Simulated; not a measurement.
Entries from a set of simulations; values are calculated unless marked as measured.

```
The (100) face of hcp Y (10-atom slab): surface electronic structure
1.0
     3.64740    0.00000    0.00000
     0.00000    5.73060    0.00000
     0.00000    0.00000   30.74079
Y
10
Direct
  0.00000 0.75000 0.72860
  0.00000 0.25000 0.66760
  0.50000 0.75000 0.63526
  0.50000 0.25000 0.56850
  0.00000 0.75000 0.53425
  0.00000 0.25000 0.46575
  0.50000 0.75000 0.43150
  0.50000 0.25000 0.36474
  0.00000 0.75000 0.33240
  0.00000 0.25000 0.27140
# method: DFT, PBEsol, plane-wave PAW, default files, scalar-relativistic
# program: unnamed code
# settings of one run: cutoff 420 eV, 10×8×1 k-mesh, Fermi-Dirac occupations, smearing width 0.05 eV, photon energies (21.2, 100, 1486.7, 5414.7, 9251.7) eV, gaussian fwhm 0.3 eV, lorentzian fwhm at zero 0.05 eV, lorentzian slope 0.03 eV per eV, sample temperature 77 K, light unpolarised, analyser angle 90 deg from the beam (unpolarised) or the polarisation (linear), emission gaussian fwhm 0.8 eV, emission angle 30 deg from the normal, DOS method Gaussian, spectral half width 0.08 eV, supercell matrix ([1, 0, 0], [0, 1, 0], [0, 0, 1]), primitive lattice ([3.6474, 0.0, 0.0], [0.0, 5.7306, 0.0], [0.0, 0.0, 30.740792]) Å, paw
# cost: 2 runs, 2 min in all on 4 threads of Arm Neoverse V1, shared host (the runs of this entry)
# notes: The program’s warnings: gradients without spin orbit and xc potential rough in thin density. At 1486.7 eV the valence spectrum has its highest listed peak within 13 eV at 0.2 eV (Y 4d), and the deeper Y 4p line at 22.5 eV is higher still (without the spin–orbit splitting that a measurement shows).
# work function: 2.90 eV
# states held at the top: -0.16 eV at Γ (45 % on each face); 0.45 eV at X (49 % on each face); 0.45 eV at X (48 % on each face); 0.55 eV at X (41 % on each face)
# Y 4d centre of the filled part above −10 eV, from the plotted curve, middle: -0.95 eV
# Y 4d centre of the filled part above −10 eV, from the plotted curve, layer 1: -0.70 eV
# Y 4d centre of the filled part above −10 eV, from the plotted curve, layer 3: -0.89 eV
```

[Logs are printed without paths, hosts, clocks, repeated set-up lines and the standing remarks that a program may print on its own settings, such as how far it seeks lower states.]

[Hosts, paths, dates, database ids (printed as entryN), source tags and the programs' standing remarks are cut or masked in the printed files.]

[Maps of the electrostatic potential energy from the program leave out the sawtooth potential of an applied field or a dipole correction, so their vacuum need not be flat; work functions include it.]
